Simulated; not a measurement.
**The vacancy V_Zn in ZnS (F-43m) at charge −1**

Wanted: the geometry of V_Zn at charge −1 in ZnS (F-43m), and the states that it brings. We take a cell of 54 host atoms with 1 Zn taken out.

Method: plane-wave PAW DFT, r2SCAN; relaxation and single points of a defect supercell at fixed charge in a uniform background.

**1. Starting point**

The cell holds 53 atoms: 26 Zn and 27 S. Cell: a = 11.435 Å, b = 11.435 Å, c = 11.435 Å, α = 60.0°, β = 60.0°, γ = 60.0°. It derives from ZnS (space group F-43m). Nearest the centre at fractional (0.667, 0.333, 0.667): S22 at 2.33 Å, S40 at 2.33 Å, S28 at 2.33 Å, S24 at 2.33 Å, Zn50 at 3.81 Å, Zn43 at 3.81 Å, Zn35 at 3.81 Å, Zn11 at 3.81 Å. The cell carries charge −1.

Known beforehand: the electronic dielectric constant, 6.09, and the static one, 9.21, computed on the host (DFPT, PBEsol, on the r2SCAN cell), and a cell off the functional's own equilibrium shifts the ionic part.

The cell's shortest repeat is 11.4 Å.

The run is spin-polarised, with the moment locked to 1 μB.

**2. Relaxation, r2SCAN**

Random displacements of about 0.05 Å break the site symmetry at the start, so that the relaxation can reach a distorted minimum if there is one. Forces are taken at one point at (¼, ¼, ¼). The cell holds 1 electron more than the neutral one, with a uniform background that keeps it neutral on the whole. The electron count is odd, so at least one spin is unpaired; this run locks the moment at 1 μB.

qm1_M1.relax/input.yaml reads:

```yaml
crystal:
  lattice:
    - [0.0, 8.08548368, 8.08548368]
    - [8.08548368, 0.0, 8.08548368]
    - [8.08548368, 8.08548368, 0.0]
  atoms:
    - { symbol: Zn, position: [0.0, 0.0, 0.0] }
    - { symbol: S, position: [0.25, 0.25, 0.25] }
    - { symbol: Zn, position: [0.0, 0.0, 0.33333333] }
    - { symbol: S, position: [0.25, 0.25, 0.58333333] }
    - { symbol: Zn, position: [0.0, 0.0, 0.66666667] }
    - { symbol: S, position: [0.25, 0.25, 0.91666667] }
    - { symbol: Zn, position: [0.0, 0.33333333, 0.0] }
    - { symbol: S, position: [0.25, 0.58333333, 0.25] }
    - { symbol: Zn, position: [0.0, 0.33333333, 0.33333333] }
    - { symbol: S, position: [0.25, 0.58333333, 0.58333333] }
    - { symbol: Zn, position: [0.0, 0.33333333, 0.66666667] }
    - { symbol: S, position: [0.25, 0.58333333, 0.91666667] }
    - { symbol: Zn, position: [0.0, 0.66666667, 0.0] }
    - { symbol: S, position: [0.25, 0.91666667, 0.25] }
    - { symbol: Zn, position: [0.0, 0.66666667, 0.33333333] }
    - { symbol: S, position: [0.25, 0.91666667, 0.58333333] }
    - { symbol: Zn, position: [0.0, 0.66666667, 0.66666667] }
    - { symbol: S, position: [0.25, 0.91666667, 0.91666667] }
    - { symbol: Zn, position: [0.33333333, 0.0, 0.0] }
    - { symbol: S, position: [0.58333333, 0.25, 0.25] }
    - { symbol: Zn, position: [0.33333333, 0.0, 0.33333333] }
    - { symbol: S, position: [0.58333333, 0.25, 0.58333333] }
    - { symbol: Zn, position: [0.33333333, 0.0, 0.66666667] }
    - { symbol: S, position: [0.58333333, 0.25, 0.91666667] }
    - { symbol: Zn, position: [0.33333333, 0.33333333, 0.0] }
    - { symbol: S, position: [0.58333333, 0.58333333, 0.25] }
    - { symbol: Zn, position: [0.33333333, 0.33333333, 0.33333333] }
    - { symbol: S, position: [0.58333333, 0.58333333, 0.58333333] }
    - { symbol: Zn, position: [0.33333333, 0.33333333, 0.66666667] }
    - { symbol: S, position: [0.58333333, 0.58333333, 0.91666667] }
    - { symbol: Zn, position: [0.33333333, 0.66666667, 0.0] }
    - { symbol: S, position: [0.58333333, 0.91666667, 0.25] }
    - { symbol: Zn, position: [0.33333333, 0.66666667, 0.33333333] }
    - { symbol: S, position: [0.58333333, 0.91666667, 0.58333333] }
    - { symbol: Zn, position: [0.33333333, 0.66666667, 0.66666667] }
    - { symbol: S, position: [0.58333333, 0.91666667, 0.91666667] }
    - { symbol: Zn, position: [0.66666667, 0.0, 0.0] }
    - { symbol: S, position: [0.91666667, 0.25, 0.25] }
    - { symbol: Zn, position: [0.66666667, 0.0, 0.33333333] }
    - { symbol: S, position: [0.91666667, 0.25, 0.58333333] }
    - { symbol: Zn, position: [0.66666667, 0.0, 0.66666667] }
    - { symbol: S, position: [0.91666667, 0.25, 0.91666667] }
    - { symbol: Zn, position: [0.66666667, 0.33333333, 0.0] }
    - { symbol: S, position: [0.91666667, 0.58333333, 0.25] }
    - { symbol: Zn, position: [0.66666667, 0.33333333, 0.33333333] }
    - { symbol: S, position: [0.91666667, 0.58333333, 0.58333333] }
    - { symbol: S, position: [0.91666667, 0.58333333, 0.91666667] }
    - { symbol: Zn, position: [0.66666667, 0.66666667, 0.0] }
    - { symbol: S, position: [0.91666667, 0.91666667, 0.25] }
    - { symbol: Zn, position: [0.66666667, 0.66666667, 0.33333333] }
    - { symbol: S, position: [0.91666667, 0.91666667, 0.58333333] }
    - { symbol: Zn, position: [0.66666667, 0.66666667, 0.66666667] }
    - { symbol: S, position: [0.91666667, 0.91666667, 0.91666667] }
  host:
    repeats: [3, 3, 3]
    atoms:
      - { symbol: Zn, position: [0.0, 0.0, 0.0] }
      - { symbol: S, position: [0.75, 0.75, 0.75] }
total_charge: -1
basis:
  ecutwfc: 500
  xc_grid: 2
hamiltonian:
  xc: r2scan
  pseudopotentials: { kind: paw, paw: { folder: soft_1 } }
kpoints:
  mp_grid: { grid: [1, 1, 1], shift: [0.25, 0.25, 0.25] }
magnetization:
  spin_polarized: true
  initial_magnetization: 1
  spin_locking: { lock_magnetization: hard }
scf:
  occupations: { method: fixed }
  max_iter: 100
output:
  forces: true
  charged_corrections:
    epsilon: 6.09
    static_epsilon: 9.21
    defect_position: [0.666667, 0.333333, 0.666667]
relax:
  f_tol: 0.02
  max_steps: 80
  random_displacement: { amplitude: 0.05, seed: 2653 }
checkpoint:
  write: "../qm1_M1.relax.run"
  compress: false
  write_wavefunctions: true
  write_every: 100000
```

Started as:

```console
$ dft run input.yaml --threads 4 --pin off --max-ram 15073MiB --backend cpu --events-out ev --progress --plain --runs-dir out
```

Numbers of over 12 decimals in the logs are rounded to 6 here.

What it wrote:

```text
[... repeated set-up lines and file paths are left out, and long positions are rounded to six places ...]
Warning: This run holds its total moment fixed (magnetization.spin_locking.lock_magnetization: hard) and mixes its density by anderson or broyden (scf.mixing.algorithm, typed or taken by auto). [...]
Engine: dft, aarch64-unknown-linux-gnu
Pseudopotentials: kind: paw
Pseudopotential: Zn, paw, valence charge 12, recommended cutoff 500 eV (meta_gga), soft_1/Zn.paw
Pseudopotential: S, paw, valence charge 6, recommended cutoff 500 eV (meta_gga), soft_1/S.paw
Functional definition: r2SCAN
  parameter k0 = 0.174
  parameter k1 = 0.065
  parameter a1 = 4.9479
  exchange = r2scan_x(k0 = k0, k1 = k1, a1 = a1)
  correlation = r2scan_c
Crystal: 53 atoms, lattice volume = 1057.178 Å³
Basis set: ecut = 500 eV, 26813 PW (Γ), exchange–correlation on 180×180×180 points (8 copies of the dense FFT grid, shifted against one another)
Bands: 291, of which v1, the nominal top of the filled ones, is band 238 counted from 1 (237 counted from 0)
Symmetry: 1 space group operations
k-points: 1
Non-local potential: Zn, projectors of the file, l = 0: 2, l = 1: 2, l = 2: 3, l = 3: 1
Non-local potential: S, projectors of the file, l = 0: 2, l = 1: 2, l = 2: 1
PAW form: soft (Blöchl's): semilocal exchange-correlation on the pseudo side does not see the compensation charge
PAW frozen core: Zn, regenerated for the run's functional (the file was generated under x = pbe(κ = 0.804, μ = 0.219515), c = pbe(β = 0.066725))
PAW frozen core: S, regenerated for the run's functional (the file was generated under x = pbe(κ = 0.804, μ = 0.219515), c = pbe(β = 0.066725))
PAW one-centre angular grid: Zn, 590 points (default); XC on 160 Gauss nodes
PAW one-centre angular grid: S, 302 points (default); XC on 160 Gauss nodes
Initial density: superposition of atomic densities (chi_scale 0.1, normalization cell, long waves kept (reshape's long-wave potential 0.16 eV rms))
Starting moments: Σ|m| = 1 μB on 53 of 53 sites
Initial wavefunctions: pseudopotential atomic-orbital guess
Functional: x = r2scan, c = r2scan; τ floored in thin density (d = 2e-4 eV/Å³)
iter 1 solved again at ethr=2.70e-3 eV; its pass at ethr=3.10e-3 eV (dr2=1.28e1 eV) is discarded
SCF iter   1: F=—  HF=-110964.478520 eV  |F-HF|=—  |Δ(HF+E_count)|=         —  Δρ=2.36e-2 (↑2.22e-2 ↓2.36e-2)  dr2=1.29e1  dr2_τ=1.12e-1  dr2_m=5.87e-2  M=1.000 μB ∫|m|=1.042 μB  β_m=1.20  ethr=2.70e-3  ⟨swp⟩=1.0  Hψ=2782  notcnv=0  defer=90
preconditioner: auto → Resta (q_TF=auto, 2.388 Å⁻¹)  ε∞=5.5  [insulator: Δε(μ)=0.050 eV  Ē_g=11.713 eV  n_scr=258 (ndim 8)  ℏωp=24.9 eV  f_vac=0.003  ε∞_Penn≈5.5]
spin=Collinear: Resta preconditioning applied to the charge; magnetization (m = ρ↑ − ρ↓) channel mixes plain (no charge-response kernel on spin).
SCF iter   2: F=—  HF=-110964.179224 eV  |F-HF|=—  |Δ(HF+E_count)|=   2.99e-1  Δρ=1.43e-2 (↑1.43e-2 ↓1.41e-2)  dr2=5.80e0  dr2_τ=1.06e-2  dr2_m=3.20e-3  M=1.000 μB ∫|m|=1.187 μB  β_m=1.20  ethr=2.70e-3  ⟨swp⟩=3.0  Hψ=925  notcnv=0  defer=103  κ⁻¹=1.0e0(r=1)
SCF iter   3: F=—  HF=-110964.188232 eV  |F-HF|=—  |Δ(HF+E_count)|=   9.01e-3  Δρ=5.57e-3 (↑5.36e-3 ↓5.57e-3)  dr2=1.13e0  dr2_τ=3.91e-3  dr2_m=1.06e-2  M=1.000 μB ∫|m|=1.224 μB  β_m=1.20  ethr=1.22e-3  ⟨swp⟩=3.0  Hψ=1113  notcnv=0  defer=101  κ⁻¹=6.5e-2(r=2)
SCF iter   4: F=—  HF=-110964.269926 eV  |F-HF|=—  |Δ(HF+E_count)|=   8.17e-2  Δρ=6.35e-3 (↑2.41e-3 ↓6.35e-3)  dr2=1.29e0  dr2_τ=7.04e-3  dr2_m=8.25e-2  M=1.000 μB ∫|m|=1.203 μB  β_m=1.20  ethr=2.39e-4  ⟨swp⟩=2.0  Hψ=919  notcnv=0  defer=103  κ⁻¹=4.1e-2(r=3)
SCF iter   5: F=—  HF=-110964.298784 eV  |F-HF|=—  |Δ(HF+E_count)|=   2.89e-2  Δρ=6.27e-3 (↑2.39e-3 ↓6.27e-3)  dr2=1.40e0  dr2_τ=6.25e-3  dr2_m=7.17e-2  M=1.000 μB ∫|m|=1.196 μB  β_m=1.20  ethr=2.39e-4  ⟨swp⟩=1.0  Hψ=559  notcnv=0  defer=103  κ⁻¹=2.2e-3(r=4)
SCF iter   6: F=—  HF=-110964.249140 eV  |F-HF|=—  |Δ(HF+E_count)|=   4.96e-2  Δρ=5.41e-3 (↑2.15e-3 ↓5.41e-3)  dr2=1.02e0  dr2_τ=3.85e-3  dr2_m=5.19e-2  M=1.000 μB ∫|m|=1.168 μB  β_m=1.20  ethr=2.39e-4  ⟨swp⟩=2.0  Hψ=917  notcnv=0  defer=100  κ⁻¹=1.8e-3(r=5)
SCF iter   7: F=—  HF=-110964.287787 eV  |F-HF|=—  |Δ(HF+E_count)|=   3.86e-2  Δρ=6.48e-3 (↑1.72e-3 ↓6.48e-3)  dr2=1.21e0  dr2_τ=8.39e-3  dr2_m=1.03e-1  M=1.000 μB ∫|m|=1.191 μB  β_m=1.20  ethr=2.14e-4  ⟨swp⟩=3.0  Hψ=1002  notcnv=0  defer=103  κ⁻¹=1.1e-3(r=6)
SCF iter   8: F=—  HF=-110964.358334 eV  |F-HF|=—  |Δ(HF+E_count)|=   7.05e-2  Δρ=6.82e-3 (↑1.05e-3 ↓6.82e-3)  dr2=1.39e0  dr2_τ=9.75e-3  dr2_m=1.12e-1  M=1.000 μB ∫|m|=1.210 μB  β_m=1.20  ethr=2.14e-4  ⟨swp⟩=2.0  Hψ=777  notcnv=0  defer=103  κ⁻¹=6.9e-4(r=7)
SCF iter   9: F=—  HF=-110964.323425 eV  |F-HF|=—  |Δ(HF+E_count)|=   3.49e-2  Δρ=4.83e-3 (↑7.00e-4 ↓4.83e-3)  dr2=6.92e-1  dr2_τ=4.40e-3  dr2_m=5.50e-2  M=1.000 μB ∫|m|=1.175 μB  β_m=1.20  ethr=2.14e-4  ⟨swp⟩=2.0  Hψ=921  notcnv=0  defer=103  κ⁻¹=6.5e-4(r=8)
SCF iter  10: F=—  HF=-110964.305195 eV  |F-HF|=—  |Δ(HF+E_count)|=   1.82e-2  Δρ=4.22e-3 (↑7.37e-4 ↓4.22e-3)  dr2=5.37e-1  dr2_τ=3.30e-3  dr2_m=4.11e-2  M=1.000 μB ∫|m|=1.170 μB  β_m=1.20  ethr=1.46e-4  ⟨swp⟩=1.0  Hψ=559  notcnv=0  defer=102  κ⁻¹=8.5e-5(r=8)
SCF iter  11: F=—  HF=-110964.272153 eV  |F-HF|=—  |Δ(HF+E_count)|=   3.30e-2  Δρ=2.98e-3 (↑6.87e-4 ↓2.98e-3)  dr2=2.57e-1  dr2_τ=1.56e-3  dr2_m=2.16e-2  M=1.000 μB ∫|m|=1.165 μB  β_m=1.20  ethr=1.13e-4  ⟨swp⟩=2.0  Hψ=918  notcnv=0  defer=101  κ⁻¹=6.2e-5(r=8)
SCF iter  12: F=—  HF=-110964.258660 eV  |F-HF|=—  |Δ(HF+E_count)|=   1.35e-2  Δρ=1.91e-3 (↑4.19e-4 ↓1.91e-3)  dr2=1.03e-1  dr2_τ=6.01e-4  dr2_m=8.20e-3  M=1.000 μB ∫|m|=1.171 μB  β_m=1.20  ethr=5.41e-5  ⟨swp⟩=2.5  Hψ=923  notcnv=0  defer=103  κ⁻¹=8.0e-5(r=8)
SCF iter  13: F=—  HF=-110964.261605 eV  |F-HF|=—  |Δ(HF+E_count)|=   2.95e-3  Δρ=4.54e-3 (↑3.52e-4 ↓4.54e-3)  dr2=6.06e-1  dr2_τ=3.37e-3  dr2_m=4.98e-2  M=1.000 μB ∫|m|=1.176 μB  β_m=1.20  ethr=2.17e-5  ⟨swp⟩=2.0  Hψ=704  notcnv=0  defer=103  κ⁻¹=7.0e-5(r=8)
SCF iter  14: F=—  HF=-110964.259024 eV  |F-HF|=—  |Δ(HF+E_count)|=   2.58e-3  Δρ=1.59e-3 (↑3.61e-4 ↓1.59e-3)  dr2=7.81e-2  dr2_τ=4.81e-4  dr2_m=5.83e-3  M=1.000 μB ∫|m|=1.172 μB  β_m=1.20  ethr=2.17e-5  ⟨swp⟩=2.0  Hψ=561  notcnv=0  defer=103  κ⁻¹=4.4e-5(r=8)
SCF iter  15: F=—  HF=-110964.259817 eV  |F-HF|=—  |Δ(HF+E_count)|=   7.93e-4  Δρ=4.87e-3 (↑1.82e-4 ↓4.87e-3)  dr2=6.91e-1  dr2_τ=3.93e-3  dr2_m=5.79e-2  M=1.000 μB ∫|m|=1.169 μB  β_m=1.20  ethr=1.64e-5  ⟨swp⟩=2.0  Hψ=570  notcnv=0  defer=102  κ⁻¹=7.4e-5(r=8)
[...]
SCF iter  22: F=—  HF=-110965.047780 eV  |F-HF|=—  |Δ(HF+E_count)|=   2.15e-7  Δρ=7.30e-6 (↑3.03e-6 ↓7.30e-6)  dr2=1.63e-6  dr2_τ=8.66e-9  dr2_m=1.21e-7  M=1.000 μB ∫|m|=1.194 μB  β_m=1.20  ethr=6.65e-10  ⟨swp⟩=1.5  Hψ=702  notcnv=0  defer=95  κ⁻¹=1.4e-5(r=8)
SCF iter  23: F=—  HF=-110965.047780 eV  |F-HF|=—  |Δ(HF+E_count)|=   5.68e-8  Δρ=1.50e-6 (↑1.05e-6 ↓1.50e-6)  dr2=9.37e-8  dr2_τ=7.75e-10  dr2_m=5.89e-9  M=1.000 μB ∫|m|=1.194 μB  β_m=1.20  ethr=2.11e-11  ⟨swp⟩=3.0  Hψ=2413  notcnv=0  κ⁻¹=5.9e-6(r=8)
SCF iter  24: F=—  HF=-110965.047780 eV  |F-HF|=—  |Δ(HF+E_count)|=   1.78e-8  Δρ=3.07e-6 (↑5.99e-7 ↓3.07e-6)  dr2=2.47e-7  dr2_τ=1.32e-9  dr2_m=2.21e-8  M=1.000 μB ∫|m|=1.194 μB  β_m=1.20  ethr=1.97e-11  ⟨swp⟩=4.0  Hψ=1755  notcnv=0  κ⁻¹=5.7e-6(r=8)
SCF iter  25: F=—  HF=-110965.047780 eV  |F-HF|=—  |Δ(HF+E_count)|=  7.57e-10  Δρ=1.70e-6 (↑3.98e-7 ↓1.70e-6)  dr2=8.00e-8  dr2_τ=4.51e-10  dr2_m=7.11e-9  M=1.000 μB ∫|m|=1.194 μB  β_m=1.20  ethr=1.97e-11  ⟨swp⟩=2.0  Hψ=1761  notcnv=0  κ⁻¹=2.1e-6(r=8)
SCF iter  26: F=—  HF=-110965.047780 eV  |F-HF|=—  |Δ(HF+E_count)|=  3.78e-10  Δρ=6.85e-7 (↑1.86e-7 ↓6.85e-7)  dr2=1.22e-8  dr2_τ=7.13e-11  dr2_m=1.18e-9  M=1.000 μB ∫|m|=1.194 μB  β_m=1.20  ethr=1.69e-11  ⟨swp⟩=3.0  Hψ=1279  notcnv=0  κ⁻¹=6.4e-6(r=8)
SCF iter  27: F=-110965.047780 eV  HF=-110965.047780 eV  |F-HF|=1.16e-10  |Δ(HF+E_count)|=  1.46e-11  Δρ=1.08e-7 (↑1.00e-7 ↓1.08e-7)  dr2=4.53e-10  dr2_τ=3.96e-12  dr2_m=1.02e-11  M=1.000 μB ∫|m|=1.194 μB  ethr=2.57e-12  ⟨swp⟩=3.0  Hψ=1283  notcnv=0
SCF 6 converged in 27 iterations: F = -110965.047780 eV  dr2 = 4.53e-10
relax step   6: F+E_penalty+E_count = -110965.04778029 eV  Δ(F+E_penalty+E_count) = -8.329e-3 eV  max|allowed force component| = 1.360e-2 eV/Å  Δτ_max = 0.0327 Å  (27 SCF iters, accepted)
NSCF: frozen V_eff on 1 k-points
the band table was solved once a step of the walk had ended and its energy, with any forces and stress, was formed, with the checks that follow a solve (2532 applications of the Hamiltonian). They found nothing against the state; [...]
iter 1 solved again at ethr=1.00e-12 eV; its pass at ethr=3.10e-3 eV (dr2=5.37e-10 eV) is discarded
SCF iter   1: F=—  HF=-110965.047780 eV  |F-HF|=—  |Δ(HF+E_count)|=         —  Δρ=1.10e-7 (↑1.00e-7 ↓1.10e-7)  dr2=4.56e-10  dr2_τ=4.02e-12  dr2_m=1.10e-11  M=1.000 μB ∫|m|=1.194 μB  β_m=1.20  ethr=1.00e-12  ⟨swp⟩=2.0  Hψ=2091  notcnv=0
SCF iter   2: F=-110965.047780 eV  HF=-110965.047780 eV  |F-HF|=3.67e-9  |Δ(HF+E_count)|=  5.82e-11  Δρ=4.27e-7 (↑7.67e-8 ↓4.27e-7)  dr2=5.38e-9  dr2_τ=2.66e-11  dr2_m=3.97e-10  M=1.000 μB ∫|m|=1.194 μB  ethr=1.00e-12  ⟨swp⟩=2.0  Hψ=850  notcnv=0
SCF 7 converged in 2 iterations: F = -110965.047780 eV  dr2 = 5.38e-9
NSCF: frozen V_eff on 1 k-points
the band table was solved once a step of the walk had ended and its energy, with any forces and stress, was formed, with the checks that follow a solve (1779 applications of the Hamiltonian). They found nothing against the state; [...]
SCF converged after 2 iterations
Stability not checked: this state was not tested for a lower state beside it, because the mixer in use, unlike msr1, does not test its closes by its own steps (another_mixer; see scf.mixing.algorithm and scf.lower_state_search)
Magnetization: 1.0000 μB (238.0000 up, 237.0000 down)
Absolute magnetization: 1.1982 μB (∫|ρ↑−ρ↓|, with the PAW one-centre terms)
Spin contamination: 0.0028 ħ² per cell (⟨S²⟩ above its minimum at these occupations)
Per-site moments (μB) at R_I (Å): [(0.000605883, 0.959741), (0.025899, 0.960851), (0.000633589, 0.961550), [... 50 left out ...]
Free energy (F): -110965.047780 eV
Harris-Foulkes:  -110965.047780 eV  (|F-HF|=3.67e-9)
Internal energy: -110965.047780 eV  (E = F + TS)
E sigma→0 (E₀):  -110965.047780 eV
Fermi energy:    5.561811 (↑ 5.489184, ↓ 5.561811) eV
--- Per-component energies (eV) ---
  E_band       = -143.134120
  E_kinetic    = 6667.166713
  E_local      = -60109.989451  (includes V_loc(G=0)·N_el)
  E_nonlocal   = 22418.836203
  E_hartree    = 23035.483635
  E_xc         = -4093.524536
  E_vxc        = -3751.420738  (∫ρ·V_xc dr)
  E_paw        = -66486.863280  (= ΣΔE_a)
  E_vpaw       = -11621.114644  (= ΣTr[D̂ρ^β])
  E_aug_tail   = 0.001811  (compensation charges beyond the density's cutoff)
  E_vtau       = 182.418407  (kinetic-family band-sum trace: ∫τ·v_τ [+ j·A + Jᵃ·Aᵃ] dr)
  E_ewald      = -32388.447137
  E_core_change = -7.711740  (= ΣΔE_core)
  E_smearing   = -0.000000  (= −TS)
  E_closure    = -0.000000  (closes the sum)
  E_deformation_potential = -11.693278  (in the stress; not in F)
  Σ components = -110965.047780   (vs F -110965.047780, Δ=0.00e0)
--- Forces (eV/Å), atoms counted from 1 ---
  atom   1  Zn     0.00195914    -0.00392073     0.00268672
  atom   2  S     -0.00553010    -0.00343104     0.00618151
  [... 8 atoms left out ...]
  atom  11  Zn     0.00853493    -0.00138594    -0.00113434
  [... 10 atoms left out ...]
  atom  22  S     -0.00614516     0.00588067     0.00333253
  [... 1 atom left out ...]
  atom  24  S      0.00858178    -0.00367974     0.00658682
  atom  25  Zn    -0.00235310     0.00169481     0.00510132
  [... 2 atoms left out ...]
  atom  28  S      0.00276503     0.00111820    -0.00349316
  [... 6 atoms left out ...]
  atom  35  Zn     0.00171086     0.00065850     0.00948576
  [... 4 atoms left out ...]
  atom  40  S     -0.00238683    -0.00558771    -0.00559596
  [... 2 atoms left out ...]
  atom  43  Zn     0.00409760     0.00035706    -0.00811516
  [... 6 atoms left out ...]
  atom  50  Zn     0.00314844    -0.00333184     0.00383301
  [... 1 atom left out ...]
  atom  52  Zn     0.00237298    -0.00493200    -0.00485319
  [... 1 atom left out ...]
  max |Σ_I F_I| component: 6.00e-4 eV/Å
--- Charged-cell corrections in eV (Makov–Payne, q = -1.000 e, ε = 9.210) ---
  F (periodic)     = -110965.047780  (uncorrected; the corrections below are reported, never added to it)
  E_corr1          = +0.221642  (monopole, q²α_M/2εL)
  F Makov-Payne    = -110964.826138  (F + E_corr1; no measured alignment; for a localised charge, not one spread in a band: unchecked)
  no potential alignment in this run, which stands beside a crystal: run the host's input off dft write-host-input, and read the two finished runs by dft place-levels (neither reads a slab, a wire or a sheet, whose cell leaves a vacuum)
--- Band table (eV) ---
  k-point 0 ↑: bands = ["-8.2978", "-7.9238", "-7.7455", "-7.7282", [... 283 left out ...] "12.4589", "12.6855", "12.6925", "12.7900"]
  k-point 0 ↓: bands = ["-8.2726", "-7.8956", "-7.7150", "-7.7081", [... 283 left out ...] "12.4689", "12.6941", "12.7012", "12.7992"]
--- Relaxed structure (6 steps of the walk, 5 accepted, 0 SCFs on fresh bases) ---
  F+E_penalty+E_count = -110965.04778029 eV   max|allowed force component| = 1.360e-2 eV/Å
  atoms:
    - { symbol: Zn, position: [-0.001334, 0.000457, -0.001160] }
    - { symbol: S, position: [0.249638, 0.248954, 0.250851] }
    [... 8 atoms left out ...]
    - { symbol: Zn, position: [-0.001299, 0.328381, 0.662493] }
    [... 10 atoms left out ...]
    - { symbol: S, position: [0.586286, 0.254748, 0.588517] }
    [... 1 atom left out ...]
    - { symbol: S, position: [0.581433, 0.249133, 0.919681] }
    - { symbol: Zn, position: [0.337082, 0.330036, -0.000667] }
    [... 2 atoms left out ...]
    - { symbol: S, position: [0.581328, 0.586515, 0.582930] }
    [... 6 atoms left out ...]
    - { symbol: Zn, position: [0.336706, 0.664512, 0.664861] }
    [... 4 atoms left out ...]
    - { symbol: S, position: [0.908643, 0.252464, 0.586493] }
    [... 2 atoms left out ...]
    - { symbol: Zn, position: [0.664848, 0.330307, -0.000813] }
    [... 6 atoms left out ...]
    - { symbol: Zn, position: [0.666163, 0.661427, 0.337629] }
    [... 1 atom left out ...]
    - { symbol: Zn, position: [0.665038, 0.665515, 0.664510] }
    [... 1 atom left out ...]
```

Elapsed: 16 min, on 4 threads of Arm Neoverse V2, shared host; peak memory 4.8 GiB.

(Part 1 of 2 ends here.)

[Logs are printed without paths, hosts, clocks, repeated set-up lines and the standing remarks that a program may print on its own settings, such as how far it seeks lower states.]

[Hosts, paths, dates, database ids (printed as entryN), source tags and the programs' standing remarks are cut or masked in the printed files.]

[A defect's name tells the site on which it was built; relaxed atoms can leave that site.]

[For some hosts the program warned that the k-mesh of the response run may be too coarse for force constants and the static dielectric constant; such warnings are not shown here.]
